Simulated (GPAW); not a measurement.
# Near-edge structure at the Te K edge of Cd2TeSe (P3m1), part 2 of 2

Aim: the near-edge shape at the Te K edge of Cd2TeSe (P3m1), and what the core hole does to it.

GPAW 26.7.0; X-ray absorption from dipole matrix elements to empty bands, plane-wave PAW LDA.

So far. Step 3 (Spectrum without a core hole, Te atom 1): Main maxima below 27 eV (height): 6.8 eV (1.16). A K edge sees empty p states on the absorber. Step 5 (Spectrum with XCH, Te atom 1): Main maxima below 27 eV (height): 5.6 eV (1.10). 

## (7) Spectrum with XCH, Te atom 1

A smaller cell brings the holes closer; here they are 4.5 Å apart.

Changed against the first core-hole run: supercell atoms from 12 to 4; the field's mesh follows (3×3×3 to 5×5×3).

File xas.py:

```python
import numpy as np
from ase import Atoms
from ase.parallel import parprint, paropen
from gpaw import GPAW, PW, FermiDirac, Mixer, MixerDif, setup_paths
from gpaw.test import gen
setup_paths.insert(0, '.')
gen('Te', name='fch1s', xcname='LDA', corehole=(1, 0, 1), write_xml=True)
from gpaw.mpi import world
world.barrier()

atoms = Atoms('TeCd2Se',
    cell=[[-2.24563523, -3.88955432, 0],
     [-4.49127047, 0, 0],
     [0, 0, -7.34132967]],
    scaled_positions=[[0, 0, 0.37211319],
     [0, 0, 0.98489259],
     [0.66666667, 0.66666667, 0.51630141],
     [0.66666667, 0.66666667, 0.87869181]],
    pbc=True)
atoms.calc = calc = GPAW(legacy_gpaw=True, mode=PW(430), xc='LDA', setups={0: 'fch1s'},
    kpts={'size': (5, 5, 3), 'gamma': True}, occupations=FermiDirac(0.1),
    charge=-1, mixer=Mixer(0.1, 5, 50), maxiter=150,
    convergence={'density': 0.0001}, txt='scf.txt')
energy = atoms.get_potential_energy() + calc.get_reference_energy()
ef = calc.get_fermi_level()
out = dict(energy=energy, fermi=ef, forces=atoms.get_forces().tolist())
parprint(f'all-electron energy {energy:.4f} eV, Fermi level {ef:.4f} eV')
ev = np.array([[calc.get_eigenvalues(k, s) for k in range(len(calc.get_ibz_k_points()))] for s in range(calc.get_number_of_spins())])
out['homo'], out['lumo'], out['counts'] = ev[ev < ef].max(), ev[ev > ef].min(), sorted(set((ev < ef).sum((0, 2)).tolist()))
out['filled'] = (ev[:, 0] < ef).sum(1).tolist()

from ase.units import Ha
from gpaw.xas import dipole_matrix_elements
nb = int(calc.get_number_of_electrons() / 2) + 79
top, nb = nb, nb + 8 + nb // 12
nscf = calc.fixed_density(kpts={'size': (5, 5, 3), 'gamma': True}, nbands=nb,
    convergence={'bands': top, 'eigenstates': 1e-5}, maxiter=60, txt='nscf.txt')
cell = atoms.cell.array
ops = [cell.T @ U.T @ np.linalg.inv(cell.T) for U in nscf.wfs.kd.symmetry.op_scc]
E = np.arange(-6, 34, 0.1)
fwhm = np.interp(E, [4, 25], [9.89, 9.89])
Y, X, zero, highest = 0, 0, 1e9, 1e9
for spin in range(nscf.get_number_of_spins()):
    wfs = nscf.wfs
    A = dipole_matrix_elements(wfs.setups[0])
    eps = np.zeros((wfs.kd.nibzkpts, nb))
    d = np.zeros((3, A.shape[1], wfs.kd.nibzkpts, nb), complex)
    for kpt in wfs.kpt_u:
        if kpt.s == spin and 0 in kpt.P_ani:
            eps[kpt.k] = kpt.eps_n * Ha
            d[:, :, kpt.k] = (kpt.weight * wfs.nspins / 2) ** 0.5 * np.inner(A, kpt.P_ani[0])
    world.sum(eps)
    world.sum(d)
    T = np.einsum('amkn,bmkn->abkn', d, d.conj()).real
    T = sum(np.einsum('ai,ijkn,bj->abkn', R, T, R) for R in ops) / len(ops)
    empty = eps > ef
    zero, highest = min(zero, eps[empty].min()), min(highest, eps[:, top - 1].min())
    lines = [(eps, T, empty)] if spin == 0 else lines + [(eps, T, empty)]
for eps, T, empty in lines:
    f = np.einsum('aakn->akn', T).reshape(3, -1)
    x = eps.ravel() - zero
    w = np.interp(x, E, fwhm) / 2.35482
    g = np.exp(-0.5 * ((E[:, None] - x) / w) ** 2) / (w * (2 * np.pi) ** 0.5)
    Y = Y + (f * empty.ravel()) @ g.T
    X = X + (f * ~empty.ravel()) @ g.T
out.update(E=E.round(2).tolist(), xas=Y.tolist(), xes=X.tolist(), zero=zero, valid=highest - zero, nk=len(eps), nb=nb)
for i in range(0, len(E), 10):
    parprint(f'{E[i]:7.2f}', *(f'{v:10.3e}' for v in Y[:, i]))
import json
with paropen('out.json', 'w') as f:
    json.dump(out, f)
```

On the command line:

```sh
$ OMP_NUM_THREADS=1 mpirun -n 4 gpaw python xas.py
```

Run time: 79 s. Hardware: 4 MPI ranks of Arm Neoverse N1, shared host; peak memory 0.27 GiB.

These settings depart from the first run's and aren't meant as converged.

The scaled spectrum changes by 2 % r.m.s. The highest intensity below 24 eV goes from 5.6 eV (1.10) to 5.4 eV (1.08).

```tsv
E (eV)	first run	this run
-2.0	0.45	0.48
-0.5	0.64	0.67
1.0	0.82	0.84
2.5	0.97	0.98
4.0	1.06	1.06
5.5	1.10	1.08
7.0	1.08	1.06
8.5	1.04	1.03
10.0	1.01	1.00
11.5	0.98	0.98
13.0	0.97	0.99
14.5	0.98	0.99
16.0	0.99	1.00
17.5	1.00	1.01
19.0	1.02	1.00
20.5	1.03	1.00
22.0	1.03	1.01
23.5	1.05	1.02
25.0	1.06	1.05
26.5	1.07	1.07
28.0	1.07	1.09
29.5	1.06	1.09
31.0	1.03	1.08
```

## (8) With and without the hole

Both curves are counted from their own zero, so only the shift of weight within the empty states shows.

```tsv
E (eV)	no hole	XCH
-2.0	0.35	0.45
-1.0	0.46	0.58
0.0	0.59	0.70
1.0	0.72	0.82
2.0	0.85	0.93
3.0	0.96	1.01
4.0	1.05	1.06
5.0	1.11	1.09
6.0	1.15	1.10
7.0	1.16	1.08
8.0	1.14	1.06
9.0	1.11	1.03
10.0	1.08	1.01
11.0	1.04	0.99
12.0	1.01	0.98
13.0	0.99	0.97
14.0	0.97	0.98
15.0	0.96	0.98
16.0	0.96	0.99
17.0	0.96	1.00
18.0	0.96	1.01
19.0	0.97	1.02
20.0	0.97	1.02
21.0	0.97	1.03
22.0	0.98	1.03
23.0	0.98	1.04
24.0	0.99	1.05
25.0	0.99	1.06
26.0	1.00	1.07
27.0	1.01	1.07
28.0	1.02	1.07
29.0	1.02	1.07
30.0	1.03	1.06
31.0	1.02	1.03
32.0	1.02	1.00
```

With each curve scaled to its own mean, the area from −2 to 6 eV with the hole is 7.0 against 6.5, and the centre of weight from −1 to 20 eV moves by -0.1 eV (first and strongest maxima below 20 eV: 6.8 eV (1.16) without the hole, 5.6 eV (1.10) with it), a small effect on these measures.

## (9) Outcome

```json
{"absorber and edge": "Te K, atom 1 of the ground-state input (counted from 1)", "surroundings": "3 Cd at 2.80 Å and 1 Cd at 2.84 Å (tetrahedral, site symmetry 3m)", "highest intensity below 24 eV": "5.6 eV above the zero, height 1.10"}
```

What this shows: The Te K edge of atom 1, with 3 Cd at 2.80 Å and 1 Cd at 2.84 Å (tetrahedral, site symmetry 3m), has its highest intensity of the first 24 eV at 5.6 eV above the zero, 1.1 times the mean level of the first 20 eV (Gaussian full width 9.89 eV). With each curve scaled to its own mean, the area from −2 to 6 eV with the hole is 7.0 against 6.5, and the centre of weight from −1 to 20 eV moves by -0.1 eV (first and strongest maxima below 20 eV: 6.8 eV (1.16) without the hole, 5.6 eV (1.10) with it), a small effect on these measures. A cell with holes 4.5 Å apart changes the curve by 2 % r.m.s. (1 % after the best shift). 1 further run of this session is left out of this account as redundant. The script folds with a Gaussian, whereas the core hole's own line is a Lorentzian, so the onset is too steep and the first peak too high. The unit cell's mesh shows no gap over 0.35 eV. That is right for a metallic compound; for a small-gap or correlated insulator it would be the fault of the functional or of the assumed magnetic order, and the hole would be screened too well. The structure is a computed Materials Project entry and may be a hypothetical form.

[Logs are printed without paths, hosts, clocks, repeated set-up lines and the standing remarks that a program may print on its own settings, such as how far it seeks lower states.]

[Hosts, paths, dates, database ids (printed as entryN), source tags and the programs' standing remarks are cut or masked in the printed files.]

[Lists of maxima count a maximum above −3 eV only where it reaches 4 % of the highest in the window and stands out from its surroundings by 2 % of it (1.5 % where it reaches 55 %); shoulders and weaker maxima are passed over, and of the rest the first, up to two pre-edge ones and the few strongest are named.]
